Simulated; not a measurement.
# Monolayer SrBr2: surface electronic structure, part 3 of 4

Aim: the bands that angle-resolved photoemission would see on monolayer SrBr2, and the vacuum level.

DFT, r2SCAN, plane-wave PAW, default files, scalar-relativistic (the session's first sound run).

So far, gap on the k-mesh (eV): step 2 (the crystal that the slab is cut from) 4.16.

## Step 4: Bands by layer (continued)

A(k,E), top over k along the path and E. Zero: valence-band maximum.

Ten even steps from '_' (0.02 eV⁻¹) to '@' (2.06 eV⁻¹), each cell a mean:
```
======--==----------------============------====----========
::::::------==========++++==----------====--::..........::::
......::::------======----==++++++++++==----------::::::....
..........::::........::::----::::::::......................
................::::::....______________________________....
____________________________________________________________
____________________________________________________________
____________________________________________________________
____________________________________________________________
____________________________________________________________
____________________________________________________________
____________________________________________________________
____________________________________________________________
--------================--::::::::::::::::::..........::::--
##################%%%%%%@@@@@@@@@@%%%%%%##########%%%%%%%%##
****************++++++++++##%%%%@@@@@@@@@@@@@@@@@@%%##******
++++++++++================----------------============++++++
........................______________________________......
____________________________________________________________
____________________________________________________________
____________________________________________________________
____________________________________________________________
```
Columns: k along the path (Å⁻¹) from 0 to 2.22 (not evenly spaced); rows upwards: E (eV) from -4.97 to 8.19.

A(k,E), middle over k along the path and E. Zero: valence-band maximum.

Ten even steps from '_' (0.01 eV⁻¹) to '@' (1.77 eV⁻¹), each cell a mean:
```
@@@@%%######****++++++**##%%@@%%%%@@%%##**##@@@@@@@@@@@@@@@@
======++++++++++++++++**##########********++--::::::::------
::::--====++++++++++++++======++++++==================--::::
::::::::::::------------============++++++++++++++++==--::::
----::::::::----------::::....................____....::----
____________________________________________________________
____________________________________________________________
____________________________________________________________
____________________________________________________________
____________________________________________________________
____________________________________________________________
____________________________________________________________
____________________________________________________________
______..................____________________________________
--::::::::::::::::::::::::::::::::::::::::::::::::::--------
::::::::::::::::::::::::::--------------------::::::::::::::
::::::::::::::..............................::::::::::::::::
____________________________________________________________
____________________________________________________________
____________________________________________________________
____________________________________________________________
____________________________________________________________
```
Columns: k along the path (Å⁻¹) from 0 to 2.22 (not evenly spaced); rows upwards: E (eV) from -4.97 to 8.19.

Peaks of A(k,E) at the labelled points: for each region the eleven nearest the zero at most, each over 6 % of that point's highest, and the highest may be left out; weight and spread sum the levels within three half widths or 0.3 eV, so near peaks share levels. Peaks of the spectral function, the first 40 of 84 rows:

```csv
point,weight on,E (eV),A (1/eV),weight near the peak,rms spread of levels (eV)
X,total,-1.79,4.41,4,0.189
X,total,-1.41,5.406,6,0.268
X,total,-1.21,5.338,4,0.137
X,total,-0.51,7.567,6,0.164
X,total,5.73,3.353,2,0
X,total,7.07,3.693,2,0
X,total,7.97,7.126,6,0.187
X,top,-1.79,1.199,1.114,0.189
X,top,-1.41,1.528,1.66,0.264
X,top,-1.21,1.483,1.127,0.137
X,top,-0.51,2.108,1.691,0.165
X,top,5.73,0.616,0.367,0
X,top,7.07,0.73,0.405,0
X,top,7.97,1.16,1.056,0.194
X,middle,-1.81,0.435,0.326,0.178
X,middle,-1.19,0.478,0.307,0.131
X,middle,-0.53,0.763,0.52,0.129
X,middle,5.73,1.091,0.657,0
X,middle,7.07,1.027,0.546,0
X,middle,7.97,2.204,1.742,0.18
Γ,total,-1.99,2.477,3,0.234
Γ,total,-1.49,3.826,5,0.362
Γ,total,-1.01,4.269,7,0.363
Γ,total,-0.49,6.941,8,0.308
Γ,total,-0.13,5.654,7,0.238
Γ,total,5.49,2.398,2,0.162
Γ,total,5.77,2.645,3,0.298
Γ,total,6.17,2.61,2,0.202
Γ,total,6.93,5.712,6,0.246
Γ,total,7.81,3.629,7,0.406
Γ,top,-1.99,0.676,0.807,0.232
Γ,top,-1.51,1.006,1.313,0.365
Γ,top,-0.49,1.999,2.29,0.304
Γ,top,-0.13,1.616,2.025,0.238
Γ,top,5.47,0.514,0.376,0.154
Γ,top,6.17,0.462,0.3,0.2
Γ,top,6.99,1.365,1.262,0.206
Γ,top,7.81,0.727,1.097,0.409
Γ,middle,-1.43,0.541,0.604,0.301
Γ,middle,-1.19,0.552,0.586,0.265
```

The DOS has structure finer than the step of the table below, so its rows give means over 1 eV, whole bins alone (the curve runs from -17.7 to 7.76 eV). Peaks (eV: height): total -15.7: 38.7, -12.8: 24.9, -1.2: 16.6, -0.3: 22.0; Br 4p -1.2: 15.8, -0.3: 21.6; Br 4s -12.8: 23.3; Sr 5s -13.0: 0.798, 5.9: 0.944, 6.2: 0.893, 6.7: 1.26; Sr 4d* 6.2: 5.29, 6.9: 9.99, 7.6: 11.6.

* holds the states left over by the projection beside any projected weight of its own. The DOS by E, zero at the valence-band maximum; means over each step; values in states/eV/cell:

```csv
E (eV),total,Br 4p,Br 4s,Sr 5s,Sr 4d*,Sr 5p,Sr 4p
-17,0,0,0,0,0,0,0
-16,11.6,0.108,0.294,0.0329,0,0,11.2
-15,0.381,0.00348,0.00172,2.8e-4,0,0,0.375
-14,7.8e-4,0,6.2e-4,1.6e-4,0,5.2e-6,0
-13,7.99,0.00449,7.32,0.321,0,0.330,0
-12,0.00657,0,0.00604,4.1e-5,0,4.8e-4,0
-11,0,0,0,0,0,0,0
-10,0,0,0,0,0,0,0
-9,0,0,0,0,0,0,0
-8,0,0,0,0,0,0,0
-7,0,0,0,0,0,0,0
-6,0,0,0,0,0,0,0
-5,0,0,0,0,0,0,0
-4,0,0,0,0,0,0,0
-3,0,0,0,0,0,0,0
-2,3.41,3.06,0.0239,0.278,0.0476,0.00943,0
-1,13.3,12.8,0.0343,0.143,0.258,0.0752,0
0,7.31,7.17,0.00476,0.0126,0.108,0.0204,0
1,0,0,0,0,0,0,0
2,0,0,0,0,0,0,0
3,0,0,0,0,0,0,0
4,0,0,0,0,0,0,0
5,0.164,0.00353,0.00914,0.0438,0.107,9.6e-6,0
6,4.48,0.101,0.0975,0.561,3.71,0.00126,0
7,7.19,0.143,0.0802,0.740,6.23,0.00211,0
```

Simulated valence spectra by photon energy, shown to 13 eV, since a deeper line would dwarf them at some energies; the 100 % can be that line's tail at the edge; this run's widths, added to any smearing of the DOS itself: Gaussian 0.45 eV, Lorentzian 0.05 eV. Table of intensity by binding energy, zero at the valence-band maximum; values in % of the maximum within 13 eV:

```csv
binding energy (eV),21.2 eV,150 eV,900 eV,1486.7 eV,5950 eV
-1.0,0.451,0.404,0.458,0.446,0.218
-0.5,1.69,1.50,1.70,1.66,0.804
0.0,35.0,30.8,35.1,34.1,16.5
0.5,97.9,86.1,97.9,95.1,46.0
1.0,74.3,65.7,74.3,72.1,35.0
1.5,69.8,62.5,70.6,68.7,33.8
2.0,14.8,13.4,15.1,14.8,7.34
2.5,0.958,0.869,0.982,0.957,0.475
3.0,0.339,0.313,0.353,0.345,0.172
3.5,0.201,0.190,0.215,0.210,0.106
4.0,0.135,0.133,0.150,0.147,0.0754
4.5,0.0973,0.101,0.113,0.112,0.0587
5.0,0.0738,0.0817,0.0914,0.0903,0.0489
5.5,0.0580,0.0696,0.0775,0.0770,0.0430
6.0,0.0468,0.0620,0.0687,0.0686,0.0397
6.5,0.0386,0.0575,0.0633,0.0637,0.0383
7.0,0.0324,0.0555,0.0606,0.0614,0.0384
7.5,0.0276,0.0555,0.0602,0.0615,0.0400
8.0,0.0238,0.0577,0.0620,0.0638,0.0431
8.5,0.0207,0.0623,0.0662,0.0686,0.0483
9.0,0.0182,0.0700,0.0735,0.0768,0.0562
9.5,0.0161,0.0822,0.0853,0.0897,0.0682
10.0,0.0144,0.102,0.104,0.110,0.0872
10.5,0.0129,0.135,0.135,0.145,0.119
11.0,0.0117,0.197,0.194,0.209,0.180
11.5,-,0.341,0.326,0.355,0.321
12.0,-,0.943,0.873,0.960,0.918
12.5,-,26.8,24.2,26.8,26.8
```

Maxima picked by a test of local sharpness, so broad peaks and shoulders can be missing; peaks within 0.45 eV of a curve's cut are left out. Valence peaks, by row:

```csv
photon energy (eV),binding energy (eV),height (% of the maximum within 13 eV),main shell,its share (%)
21.2,1.267,84.95,Br 4p,98.09
21.2,0.4672,100,Br 4p,98.53
150,15.72,191.5,Sr 4p,97.42
150,12.92,100,Br 4s,99.09
150,1.267,75.51,Br 4p,96.62
150,0.4672,87.99,Br 4p,98.05
900,15.72,235,Sr 4p,98
900,12.87,90.03,Br 4s,99.09
900,1.267,85.37,Br 4p,98.19
900,0.4672,100,Br 4p,99.13
1487,15.72,239.2,Sr 4p,97.88
1487,12.87,100,Br 4s,99.13
1487,1.267,82.95,Br 4p,98.39
1487,0.4672,97.14,Br 4p,99.36
5950,15.77,132.9,Sr 4p,96.4
5950,12.87,100,Br 4s,99.31
5950,1.267,40.47,Br 4p,97.79
5950,0.4672,47.02,Br 4p,99.54
```

From the valence-band maximum. Table of planar mean, electrostatic potential by z:

```csv
z (Å),"planar mean, electrostatic potential (eV)"
0.0,7.42
0.5,7.42
1.0,7.42
1.5,7.42
2.0,7.42
2.5,7.42
3.0,7.42
3.5,7.42
4.0,7.42
4.5,7.42
5.0,7.41
5.5,7.37
6.0,7.16
6.5,6.14
7.0,1.16
7.5,-4.30
8.0,-5.02
8.5,-3.23
9.0,-0.0974
9.5,-1.05
10.0,-3.79
10.5,-5.14
11.0,-3.33
11.5,3.20
12.0,6.59
12.5,7.25
13.0,7.39
13.5,7.41
14.0,7.42
14.5,7.42
15.0,7.42
15.5,7.42
16.0,7.42
16.5,7.42
17.0,7.42
17.5,7.42
18.0,7.42
```

Shapes are the site's partial DOS without matrix elements, which overweights lines from ligand s bands. Intensity against emission energy less the core level's binding energy, zero at the valence-band maximum; read off at these points; values in % of the unpolarised maximum:

```csv
emission energy less the core level's binding energy (eV),Br K-beta valence,"Br K-beta valence, E along x","Br K-beta valence, E along y","Br K-beta valence, E along z",Br L3-N1
-17.0,0.998,0.999,1.05,0.946,2.88
-16.0,1.33,1.34,1.43,1.23,7.29
-15.0,1.35,1.37,1.43,1.24,9.08
-14.0,1.28,1.28,1.32,1.23,25.3
-13.0,1.37,1.37,1.40,1.34,97.6
-12.0,1.56,1.56,1.58,1.53,34.4
-11.0,1.83,1.84,1.86,1.80,9.14
-10.0,2.23,2.24,2.25,2.19,4.02
-9.0,2.79,2.81,2.82,2.73,2.24
-8.0,3.60,3.64,3.66,3.52,1.43
-7.0,4.84,4.89,4.93,4.71,0.996
-6.0,6.85,6.93,7.01,6.62,0.737
-5.0,10.4,10.5,10.7,9.95,0.575
-4.0,17.5,17.7,18.2,16.5,0.479
-3.0,33.4,34.0,35.3,31.0,0.466
-2.0,68.0,69.8,70.6,63.5,0.785
-1.0,99.3,103,95.9,99.0,0.832
-0.8,99.8,102,95.5,101,0.712
-0.7,99.1,101,94.5,102,0.657
0.0,79.1,76.3,75.7,85.3,0.397
1.0,39.8,37.2,38.9,43.3,0.238
```

The spectra weight each projected shell by its atomic cross section (Dirac–Hartree–Slater) and angular factor, for unpolarised light with the analyser at 45° from the beam. Broadening, on top of any smearing of the DOS itself: a Gaussian of 0.45 eV and a Lorentzian of 0.05 eV plus 0 times the binding energy (full widths), Fermi edge at 77 K. Each atom is damped by exp[−depth/(λ cos θ)], θ = 30° from the normal, λ from the universal curve. Curves are cut 10 eV under the photon energy, above any shell that the free atom's threshold puts out of reach, or at the lower edge of the window: 11.2 eV at 21.2 eV, 17.8 eV at 150 eV, 17.8 eV at 900 eV, 17.8 eV at 1486.7 eV and 17.8 eV at 5950 eV. A star in tables and legends marks shells that hold the states left over by the projection (0.9 % of the filled ones), a stand-in for orbitals that the files don't project on. Dipole terms alone, which is rough above 3 keV; no background, satellites or final-state effects.

Share of each shell in the spectrum's area (%), by photon energy:

```csv
shell,21.2 eV,150 eV,900 eV,1486.7 eV,5950 eV
Br 4s,0.0,20.8,16.7,18.3,30.3
Br 4p,98.4,41.3,42.2,40.6,32.5
Sr 4p,0.0,36.7,40.4,40.6,36.7
Sr 4d*,1.6,0.8,0.3,0.2,0.0
```

Regions along c: top from 10.6 to 14.8 Å, middle from 8.6 to 9.8 Å. The top region's edge passes close to a layer, so the weights are only a guide.

States with weight above 0.08 nearest the zero at X of the zone, within the window kept, -2.0 to 8.2 eV (levels that the program groups as degenerate share a row):

```csv
E (eV),"weight, total","weight, top","weight, middle"
-1.82,2.00,0.53,0.22
-1.44,2.00,0.58,0.11
-1.16,2.00,0.55,0.20
-0.55,2.00,0.55,0.24
-0.49,2.00,0.56,0.20
-0.17,2.00,0.58,0.08
5.74,2.00,0.37,0.66
7.07,2.00,0.41,0.55
7.91,2.00,0.31,0.72
8.01,2.00,0.32,0.55
```

States with weight above 0.08 nearest the zero at Γ of the zone, within the window kept, -2.0 to 8.2 eV (levels that the program groups as degenerate share a row):

```csv
E (eV),"weight, total","weight, top","weight, middle"
-1.46,1.00,0.25,0.21
-1.18,1.00,0.24,0.19
-0.99,1.00,0.27,0.08
-0.69,1.00,0.29,0.05
-0.52,1.00,0.26,0.12
-0.50,1.00,0.31,0.03
-0.44,1.00,0.30,0.02
-0.19,1.00,0.27,0.11
-0.06,1.00,0.30,0.04
-0.02,1.00,0.29,0.05
```

States with weight above 0.08 nearest the zero at Y of the zone, within the window kept, -2.0 to 8.2 eV (levels that the program groups as degenerate share a row):

```csv
E (eV),"weight, total","weight, top","weight, middle"
-1.36,2.00,0.50,0.34
-1.29,2.00,0.54,0.19
-0.89,2.00,0.55,0.13
-0.78,2.00,0.59,0.09
-0.41,2.00,0.62,0.06
-0.34,2.00,0.53,0.24
6.03,2.00,0.30,0.62
6.59,2.00,0.62,0.29
6.94,2.00,0.47,0.45
7.52,2.00,0.29,0.80
```

States with weight above 0.08 nearest the zero at S of the zone, within the window kept, -2.0 to 8.2 eV (levels that the program groups as degenerate share a row):

```csv
E (eV),"weight, total","weight, top","weight, middle"
-1.63,2.00,0.53,0.23
-1.30,2.00,0.54,0.20
-1.05,2.00,0.58,0.12
-0.90,2.00,0.57,0.09
-0.50,2.00,0.56,0.21
-0.40,2.00,0.56,0.19
6.21,2.00,0.24,0.82
6.64,2.00,0.55,0.44
7.86,2.00,0.41,0.64
8.07,2.00,0.21,0.62
```

The largest force component on a free atom is 0.015 eV/Å, so the atoms are at rest for these settings too.

Cost of the run (SCF, states at listed k-points, fields at the nuclei and DOS, r2SCAN, SrBr2, 6 atoms, k-mesh 6×4×1, cutoff 500 eV): 2.8 min of wall time on 2 threads of Arm Neoverse N1, shared host.

(Part 3 of 4 ends here.)

[Logs are printed without paths, hosts, clocks, repeated set-up lines and the standing remarks that a program may print on its own settings, such as how far it seeks lower states.]

[Hosts, paths, dates, database ids (printed as entryN), source tags and the programs' standing remarks are cut or masked in the printed files.]

[Maps of the electrostatic potential energy from the program leave out the sawtooth potential of an applied field or a dipole correction, so their vacuum need not be flat; work functions include it.]
